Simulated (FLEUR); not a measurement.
## SmSF: parallel and opposed starts

Wanted: the moments of SmSF and the energy of each order that was tried.

Calculated with FLEUR MaX-R8.1; PBE with U = 6 eV on Sm f; all-electron FLAPW, Dirac cores, scalar-relativistic bands.

### Step 1. Set-up

It takes space group P4/nmm (No. 129, tetragonal). The conventional cell has a = 3.884 Å, b = 3.884 Å, c = 6.880 Å, α = 90.00°, β = 90.00°, γ = 90.00°. Nearest to Sm lie 4 F at 2.50 Å and 5 S at 2.87 Å. Nearest to S lie 5 Sm at 2.87 Å. Nearest to F lie 4 Sm at 2.50 Å. Farther neighbours and most contacts between anions are not listed.

Structure file:

```xyz
6
Lattice="3.8836 0.0000 0.0000 0.0000 3.8836 0.0000 0.0000 0.0000 6.8795" Properties=species:S:1:pos:R:3 pbc="T T T"
Sm    1.9418    0.0000    1.5784
Sm    0.0000    1.9418    5.3011
S     1.9418    0.0000    4.4510
S     0.0000    1.9418    2.4285
F     0.0000    0.0000    0.0000
F     1.9418    1.9418    0.0000
```

### Step 2. Start 1: ferro ++

The parallel start comes first: it shows whether parallel moments hold. The U counters the self-interaction that shrinks the moments of a localised shell.

The file n_mmp_mat seeds the f occupations with whole cubic orbitals by Hund's first rule, so that the U acts from the first pass. inpgen writes inp.xml from crystal.txt; cutoffs, mixing, functional, smearing and local orbitals are then set in the file. The k list default-1 (kpts.xml, not shown) is a Γ-centred 6×6×6 mesh; where the ranks do not divide the number of points, some are split in two of half the weight.

Input file inp.xml:

```
<?xml version="1.0" encoding="UTF-8" standalone="no"?>
<fleurInput fleurInputVersion="0.39">
   <comment>
      SmSF
   </comment>
   <calculationSetup>
      <cutoffs Kmax="3.61" Gmax="10.8" GmaxXC="10.8" numbands="0"/>
      <scfLoop itmax="130" minDistance="0.0001" maxIterBroyd="15" imix="Anderson" alpha="0.05" precondParam="0.0" spinf="2.0" sdNocoIR="T"/>
      <coreElectrons ctail="T" frcor="F" kcrel="0" coretail_lmax="0"/>
      <xcFunctional name="pbe" relativisticCorrections="F"/>
      <magnetism jspins="2"/>
      <soc l_soc="F" theta="0.0" phi="0.0" spav="F"/>
      <expertModes spex="0" secvar="F"/>
      <geometryOptimization l_f="F" forcealpha="1.0" forcemix="BFGS" epsdisp="0.00001" epsforce="0.00001"/>
      <ldaU l_linMix="F" mixParam="0.05" spinf="1.0"/>
   </calculationSetup>
   <cell>
      <bzIntegration valenceElectrons="58.0" mode="hist" fermiSmearingEnergy="0.00293995">
         <kPointListSelection listName="default-1"/>
         <xi:include xmlns:xi="http://www.w3.org/2001/XInclude" href="kpts.xml"> </xi:include>
      </bzIntegration>
      <xi:include xmlns:xi="http://www.w3.org/2001/XInclude" href="sym.xml"> </xi:include>
      <bulkLattice scale="1.0">
         <bravaisMatrix>
            <row-1>    7.3389403774965594     0.0000000000000000     0.0000000000000000</row-1>
            <row-2>    0.0000000000000000     7.3389403774965594     0.0000000000000000</row-2>
            <row-3>    0.0000000000000000     0.0000000000000000    13.0003708741857000</row-3>
         </bravaisMatrix>
      </bulkLattice>
   </cell>
   <atomSpecies>
      <species name="Samarium (5.002" element="Sm" atomicNumber="62">
         <mtSphere radius="2.8" gridPoints="925" logIncrement="0.014"/>
         <atomicCutoffs lmax="10" lnonsphr="8"/>
         <electronConfig flipSpins="F">
            <coreConfig>(1s1/2) (2s1/2) (2p1/2) (2p3/2) (3s1/2) (3p1/2) (3p3/2) (4s1/2) (3d3/2) (3d5/2) (4p1/2) (4p3/2) (4d3/2) (4d5/2)</coreConfig>
            <valenceConfig>(5s1/2) (5p1/2) (5p3/2) (6s1/2) (4f5/2) (4f7/2)</valenceConfig>
            <stateOccupation state="(4f5/2)" spinUp="2.0724285714286" spinDown="0.499"/>
            <stateOccupation state="(4f7/2)" spinUp="3.4285714285714" spinDown="0.0"/>
         </electronConfig>
         <energyParameters s="6" p="6" d="5" f="4"/>
         <ldaU l="3" U="6.0" J="0.0" l_amf="F"/>
         <lo type="SCLO" l="0" n="5" eDeriv="0"/>
         <lo type="SCLO" l="1" n="5" eDeriv="0"/>
      </species>
      <species name="Sulfur (S)" element="S" atomicNumber="16">
         <mtSphere radius="2.49" gridPoints="823" logIncrement="0.014"/>
         <atomicCutoffs lmax="10" lnonsphr="8"/>
         <electronConfig flipSpins="F">
            <coreConfig>(1s1/2) (2s1/2) (2p1/2) (2p3/2)</coreConfig>
            <valenceConfig>(3s1/2) (3p1/2) (3p3/2)</valenceConfig>
            <stateOccupation state="(3p1/2)" spinUp="0.666667" spinDown="0.666667"/>
            <stateOccupation state="(3p3/2)" spinUp="1.333333" spinDown="1.333333"/>
         </electronConfig>
         <energyParameters s="3" p="3" d="3" f="4"/>
      </species>
      <species name="Fluorine (F)" element="F" atomicNumber="9">
         <mtSphere radius="1.66" gridPoints="549" logIncrement="0.02"/>
         <atomicCutoffs lmax="6" lnonsphr="4"/>
         <electronConfig flipSpins="F">
            <coreConfig>(1s1/2)</coreConfig>
            <valenceConfig>(2s1/2) (2p1/2) (2p3/2)</valenceConfig>
            <stateOccupation state="(2p1/2)" spinUp="0.833333" spinDown="0.833333"/>
            <stateOccupation state="(2p3/2)" spinUp="1.666667" spinDown="1.666667"/>
         </electronConfig>
         <energyParameters s="2" p="2" d="3" f="4"/>
      </species>
   </atomSpecies>
   <atomGroups>
      <atomGroup species="Samarium (5.002">
         <relPos label="                   1">1.000/4.000 -1.000/4.000 .2294300000</relPos>
         <relPos label="                   2">-1.000/4.000 1.000/4.000 -.2294300000</relPos>
         <force calculate="T" relaxXYZ="TTT"/>
      </atomGroup>
      <atomGroup species="Sulfur (S)">
         <relPos label="                   3">1.000/4.000 -1.000/4.000 -.3530000000</relPos>
         <relPos label="                   4">-1.000/4.000 1.000/4.000 .3530000000</relPos>
         <force calculate="T" relaxXYZ="TTT"/>
      </atomGroup>
      <atomGroup species="Fluorine (F)">
         <relPos label="                   5">-1.000/4.000 -1.000/4.000 .0000000000</relPos>
         <relPos label="                   6">1.000/4.000 1.000/4.000 .0000000000</relPos>
         <force calculate="T" relaxXYZ="TTT"/>
      </atomGroup>
   </atomGroups>
   <output dos="F" band="F" slice="F">
      <bandDOS minEnergy="-.5*Htr" maxEnergy="0.5*Htr" sigma="0.015" storeEVData="T"/>
      <plotting iplot="0" polar="F">
         <plot TwoD="T" vec1="  1.0  0.0  0.0" vec2="  0.0  1.0  0.0" vec3="  0.0  0.0  1.0" zero="  0.0  0.0  0.0" file="plot"/>
      </plotting>
      <moessbauerParams electricFieldGradient="F" isomerShift="F" coreHyperfine="F" valenceHyperfine="F"/>
   </output>
</fleurInput>
```

Input file crystal.txt:

```
SmSF
&input film=F cartesian=F /
3.88360000000  0.00000000000  0.00000000000
0.00000000000  3.88360000000  0.00000000000
0.00000000000  0.00000000000  6.87950000000
1.8897261246
1.0 1.0 1.0

6
62 0.50000000000  0.00000000000  0.22943000000 : 5.002
62 0.00000000000  0.50000000000  0.77057000000 : 5.002
16 0.50000000000  0.00000000000  0.64700000000
16 0.00000000000  0.50000000000  0.35300000000
9 0.00000000000  0.00000000000  0.00000000000
9 0.50000000000  0.50000000000  0.00000000000

&kpt div1=6 div2=6 div3=6 gamma=T /
```

On the command line:

```
$ OMP_NUM_THREADS=1 inpgen -f crystal.txt > inpgen.log  # inp.xml is then edited as shown
$ OMP_NUM_THREADS=1 mpirun -n 4 fleur_MPI > fleur.log
```

Output:

```text
Welcome to FLEUR        (www.flapw.de)
      MaX-Release 8.1          (www.max-centre.eu)

 ========== k-point set info ==========
 Selected k-point list: default-1
 k-point list type: mesh
 6 x 6 x 6
 Number of k points: 40

 ------------Calculation Setup---------------------------
 Number of MPI-tasks      :            4
 Number of PE/node        :            4
 Number of OMP-threads    :            1
 k-points in parallel     :            4
 pe's per k-point         :            1
 No of k-point loops      :           10
 Eigenvalue solver        :       lapack
 Number of basis functions:          604
 Approximate size of matrices (H+S) per k-point:         0.005 GB
 --------------------------------------------------------
 Iteration:     1   Distance:      36.47878981 me/bohr^3
 Iteration:     2   Distance:      33.49395325 me/bohr^3
 Iteration:     3   Distance:      21.86447640 me/bohr^3
 Iteration:     4   Distance:      40.24150590 me/bohr^3
 Iteration:     5   Distance:      14.98109049 me/bohr^3
 Iteration:     6   Distance:       7.04353869 me/bohr^3
 Iteration:     7   Distance:       5.88098696 me/bohr^3
 Iteration:     8   Distance:       5.87276432 me/bohr^3
 Iteration:     9   Distance:       4.47845755 me/bohr^3
 Iteration:    10   Distance:       4.89327861 me/bohr^3
[... 17 iterations left out ...]
 Iteration:    28   Distance:       0.01696400 me/bohr^3
 Iteration:    29   Distance:       0.00140651 me/bohr^3
 Iteration:    30   Distance:       0.00136896 me/bohr^3
 Iteration:    31   Distance:       0.00103551 me/bohr^3
 Iteration:    32   Distance:       0.00074524 me/bohr^3
 Iteration:    33   Distance:       0.00051570 me/bohr^3
 Iteration:    34   Distance:       0.00025228 me/bohr^3
 Iteration:    35   Distance:       0.00022635 me/bohr^3
 Iteration:    36   Distance:       0.00013523 me/bohr^3
 Iteration:    37   Distance:       0.00002130 me/bohr^3

 ********************************************************************
 Run finished successfully
 Stop message:
   all done
 ********************************************************************

--- out.xml (last complete iteration) ---
<iteration numberForCurrentRun="   37" overallNumber="   37">
         [... left out ...]
         <bandgap value="0.6803330558" units="eV"/>
         <sumValenceSingleParticleEnergies value="-8.7378647971" units="Htr"/>
         <FermiEnergy value="0.2849068592" units="Htr"/>
         <valenceDensity>
            <mtCharges spin="1">
               <mtCharge atomType="1" total="9.4253027" s="1.0549134" p="2.9780167" d="0.3593413" f="5.0199763"/>
               <mtCharge atomType="2" total="2.6974024" s="0.8488357" p="1.8201953" d="0.0223705" f="0.0042420"/>
               <mtCharge atomType="3" total="3.1988063" s="0.8964674" p="2.2990478" d="0.0028076" f="0.0003973"/>
            </mtCharges>
            <mtCharges spin="2">
               <mtCharge atomType="1" total="4.4003572" s="1.0490893" p="2.9606442" d="0.3085702" f="0.0689777"/>
               <mtCharge atomType="2" total="2.7440666" s="0.8515999" p="1.8677276" d="0.0197614" f="0.0036289"/>
               <mtCharge atomType="3" total="3.2093147" s="0.8970453" p="2.3093935" d="0.0024828" f="0.0003279"/>
            </mtCharges>
            <spinDependentCharge spin="1" total="34.0012474" interstitial="3.3582244" mtSpheres="30.6430229"/>
            <spinDependentCharge spin="2" total="23.9987526" interstitial="3.2912757" mtSpheres="20.7074769"/>
            <totalCharge value="58.0000000000"/>
         </valenceDensity>
         [... left out ...]
         <allElectronCharges>
            <spinDependentCharge spin="1" total="92.0012474" interstitial="3.3582552" mtSpheres="88.6429921"/>
            <spinDependentCharge spin="2" total="81.9987526" interstitial="3.2913101" mtSpheres="78.7074425"/>
            <totalCharge value="173.9999999738"/>
         </allElectronCharges>
         <magneticMomentsInMTSpheres units="muBohr">
            <globalMagMoment atomType="1" vec="0.00000   0.00000   5.02495"/>
            <localMagMoment atomType="1" vec="0.00000   0.00000   5.02495"/>
            <globalMagMoment atomType="2" vec="0.00000   0.00000  -0.04666"/>
            <localMagMoment atomType="2" vec="0.00000   0.00000  -0.04666"/>
            <globalMagMoment atomType="3" vec="0.00000   0.00000  -0.01051"/>
            <localMagMoment atomType="3" vec="0.00000   0.00000  -0.01051"/>
         </magneticMomentsInMTSpheres>
         <moessbauerParams unitsHFF="kG" unitsIS="e/bohr^3" unitsEFG="Htr/bohr^2">
         </moessbauerParams>
         <totalEnergy value="   -21868.0599903472" units="Htr">
            <sumOfEigenvalues value="   -13404.9017926026">
               <coreElectrons value="-13396.1639278056"/>
               <valenceElectrons value="-8.7378647971"/>
            </sumOfEigenvalues>
            <densityCoulombPotentialIntegral value="-36324.6509780115"/>
            <densityEffectivePotentialIntegral value="-37036.0838555980"/>
            <chargeDenXCDenIntegral value="-545.2847683586"/>
            <FockExchangeEnergyValence value="0.0000000000"/>
            <FockExchangeEnergyCore value="0.0000000000"/>
            <atomTypeDependentContributions atomType="1">
               <electronNucleiInteractionDifferentMTs value="25524.4552207070"/>
               <MadelungTerm value="-63.7756997108"/>
            </atomTypeDependentContributions>
            <atomTypeDependentContributions atomType="2">
               <electronNucleiInteractionDifferentMTs value="951.5063412920"/>
               <MadelungTerm value="-9.3097642309"/>
            </atomTypeDependentContributions>
            <atomTypeDependentContributions atomType="3">
               <electronNucleiInteractionDifferentMTs value="237.5696418272"/>
               <MadelungTerm value="-6.1164259509"/>
            </atomTypeDependentContributions>
            <dftUCorrection value="-1.1012977405"/>
            <tkbTimesEntropy value="0.0001521847"/>
            <freeEnergy value="-21868.0601425319"/>
            <extrapolationTo0K value="-21868.0600664395"/>
         </totalEnergy>
         <ldaUDensityMatrix>
            <densityMatrixFor spin="1" atomType="1" uIndex="1" l="3" U="6.00000000" J="0.00000000">
               (+0.65823,+0.00000) (+0.00000,+0.00000) (+0.00000,+0.00000) (+0.00000,+0.00000) (-0.46934,+0.00000) (+0.00000,+0.00000) (+0.00000,+0.00000)
               (+0.00000,+0.00000) (+0.99964,+0.00000) (+0.00000,+0.00000) (+0.00000,+0.00000) (+0.00000,+0.00000) (+0.00211,+0.00000) (+0.00000,+0.00000)
               (+0.00000,+0.00000) (+0.00000,+0.00000) (+0.35223,+0.00000) (+0.00000,+0.00000) (+0.00000,+0.00000) (+0.00000,+0.00000) (-0.46934,+0.00000)
               (+0.00000,+0.00000) (+0.00000,+0.00000) (+0.00000,+0.00000) (+0.99978,+0.00000) (+0.00000,+0.00000) (+0.00000,+0.00000) (+0.00000,+0.00000)
               (-0.46934,+0.00000) (+0.00000,+0.00000) (+0.00000,+0.00000) (+0.00000,+0.00000) (+0.35223,+0.00000) (+0.00000,+0.00000) (+0.00000,+0.00000)
               (+0.00000,+0.00000) (+0.00211,+0.00000) (+0.00000,+0.00000) (+0.00000,+0.00000) (+0.00000,+0.00000) (+0.99964,+0.00000) (+0.00000,+0.00000)
               (+0.00000,+0.00000) (+0.00000,+0.00000) (-0.46934,+0.00000) (+0.00000,+0.00000) (+0.00000,+0.00000) (+0.00000,+0.00000) (+0.65823,+0.00000)
            </densityMatrixFor>
            <densityMatrixFor spin="2" atomType="1" uIndex="1" l="3" U="6.00000000" J="0.00000000">
               (+0.00955,+0.00000) (+0.00000,+0.00000) (+0.00000,+0.00000) (+0.00000,+0.00000) (-0.00360,+0.00000) (+0.00000,+0.00000) (+0.00000,+0.00000)
               (+0.00000,+0.00000) (+0.01049,+0.00000) (+0.00000,+0.00000) (+0.00000,+0.00000) (+0.00000,+0.00000) (+0.00155,+0.00000) (+0.00000,+0.00000)
               (+0.00000,+0.00000) (+0.00000,+0.00000) (+0.00782,+0.00000) (+0.00000,+0.00000) (+0.00000,+0.00000) (+0.00000,+0.00000) (-0.00360,+0.00000)
               (+0.00000,+0.00000) (+0.00000,+0.00000) (+0.00000,+0.00000) (+0.01326,+0.00000) (+0.00000,+0.00000) (+0.00000,+0.00000) (+0.00000,+0.00000)
               (-0.00360,+0.00000) (+0.00000,+0.00000) (+0.00000,+0.00000) (+0.00000,+0.00000) (+0.00782,+0.00000) (+0.00000,+0.00000) (+0.00000,+0.00000)
               (+0.00000,+0.00000) (+0.00155,+0.00000) (+0.00000,+0.00000) (+0.00000,+0.00000) (+0.00000,+0.00000) (+0.01049,+0.00000) (+0.00000,+0.00000)
               (+0.00000,+0.00000) (+0.00000,+0.00000) (-0.00360,+0.00000) (+0.00000,+0.00000) (+0.00000,+0.00000) (+0.00000,+0.00000) (+0.00955,+0.00000)
            </densityMatrixFor>
         </ldaUDensityMatrix>
         <ldaUDensityMatrixConvergence>
            <distance spin="1" distance="0.000001"/>
            <distance spin="2" distance="0.000000"/>
         </ldaUDensityMatrixConvergence>
         <densityConvergence units="me/bohr^3">
            <chargeDensity spin="1" distance="0.0000180334"/>
            <chargeDensity spin="2" distance="0.0000112092"/>
            <overallChargeDensity distance="0.0000211678"/>
            <spinDensity distance="0.0000212985"/>
         </densityConvergence>
      </iteration>
```

Elapsed: 1.7 min, on 4 MPI ranks of Intel Xeon Platinum 8375C at 2.90GHz (Ice Lake), shared host; peak memory 0.38 GiB.

Spin moment in the muffin-tin sphere by atom:

| atom | spin moment in the muffin-tin sphere (μB) |
| --- | --- |
| Sm1 | 5.02 |
| Sm2 | 5.02 |
| S3 | -0.05 |
| S4 | -0.05 |
| F5 | -0.01 |
| F6 | -0.01 |

This step gave:

```yaml
free_energy: -595060.2310 eV
program_s_band_gap_on_this_mesh_in_a_metal_only_a_level_spacing: 0.6803 eV
magnetization: 10.00 μB
final_state: ferromagnetic
```

After 37 cycles the largest moment stands at 5.02 μB.

[end of part 1 of 3]

[Logs and program files are shortened in this print: banners, set-up blocks, solver, clock and traceback lines can be left out without a mark of their own.]

[Logs are printed without paths, hosts, clocks, repeated set-up lines and the standing remarks that a program may print on its own settings, such as how far it seeks lower states.]

[Hosts, paths, dates, database ids (printed as entryN), source tags and the programs' standing remarks are cut or masked in the printed files.]

[Where a cell is said to come from a database of computed structures, the database is the Materials Project.]
